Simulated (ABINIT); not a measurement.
A series of runs on ZnSe (Stilleite).

```xyz
2
Lattice="0.0000 2.8338 2.8338 2.8338 0.0000 2.8338 2.8338 2.8338 0.0000" Properties=species:S:1:pos:R:3 pbc="T T T"
Zn    0.0000    0.0000    0.0000
Se    1.4169    1.4169    1.4169
```

The cell and positions come from the Crystallography Open Database and are kept as given unless a step says otherwise.

G0W0 on PBE (4×4×4 mesh, Godby-Needs plasmon pole), bands and screening cutoff raised together. Program: ABINIT 10.8.3.

```
                             run  1000 / bands  G0W0 gap (eV)
591 bands, screening to 390.5 eV         1.692          2.017
271 bands, screening to 225.3 eV          3.69          2.011
185 bands, screening to 170.3 eV         5.405          2.008
125 bands, screening to 125.2 eV             8          2.004
```

Q: Fit the values against 1000 / bands by a straight line and predict the withheld run, 406 bands, screening to 300.4 eV (1000 / bands = 2.463). How good is the prediction?

Least squares: the means are x = 4.697 and y = 2.010 eV; Σ(x − x̄)(y − ȳ) = -0.04328 and Σ(x − x̄)² = 21.46, so the slope is -0.002017.

G0W0: 2.019 −0.00202 x eV, with an r.m.s. residual of 0.001 eV. It predicts 2.015 eV; the run gave 2.012 eV, a miss of −0.003 eV, 23 % of the range of the series. The form holds roughly.

The intercept estimates the gap at the basis limit on this mesh.

Limits: not at the basis limit; no spin-orbit coupling; coarse k mesh.

Measured cost of this study's runs, whether or not they are used above (ABINIT, PBE, ZnSe, 2 atoms, cutoff 48 Ha), all on 8 MPI ranks of Arm Neoverse V2, shared host:

| run | k-mesh | bands | screening cutoff | frequencies | wall time |
| --- | --- | --- | --- | --- | --- |
| SCF | 6×6×6 | – | – | – | 13 s |
| states at fixed density | 4×4×4 | 856 | – | – | 79 s |
| screening | 4×4×4 | 125 | 4.6 Ha | plasmon pole | 22 s |
| G0W0 self-energy | 4×4×4 | 125 | 4.6 Ha | plasmon pole | 6 s |
| screening | 4×4×4 | 185 | 6.3 Ha | plasmon pole | 45 s |
| G0W0 self-energy | 4×4×4 | 185 | 6.3 Ha | plasmon pole | 15 s |
| screening | 4×4×4 | 271 | 8.3 Ha | plasmon pole | 2 min |
| G0W0 self-energy | 4×4×4 | 271 | 8.3 Ha | plasmon pole | 31 s |
| screening | 4×4×4 | 406 | 11 Ha | plasmon pole | 4.3 min |
| G0W0 self-energy | 4×4×4 | 406 | 11 Ha | plasmon pole | 1.7 min |
| screening | 4×4×4 | 591 | 14.3 Ha | plasmon pole | 12 min |
| G0W0 self-energy | 4×4×4 | 591 | 14.3 Ha | plasmon pole | 5.6 min |

Each time is that of one step. Some steps read the files of earlier runs, which need not all be listed here.

[Paths, hosts, dates, memory and timing lines, banners, echoed tables and standing remarks are left out of the program output.]

[Logs are printed without paths, hosts, clocks, repeated set-up lines and the standing remarks that a program may print on its own settings, such as how far it seeks lower states.]

[Runs of the session that timed out or met a known fault of the program may be left out.]

[Hosts, paths, dates, database ids (printed as entryN), source tags and the programs' standing remarks are cut or masked in the printed files.]

[G0W0 gaps are taken among the corrected bands and points alone; a level outside them can change the order at an edge.]

[Where the unnamed code stands beside ABINIT at settings called matched, ABINIT's density can come from a denser mesh and the files from another edition; pairs whose starting gaps differed by over 0.03 eV were left out, so agreement reads better than it is.]
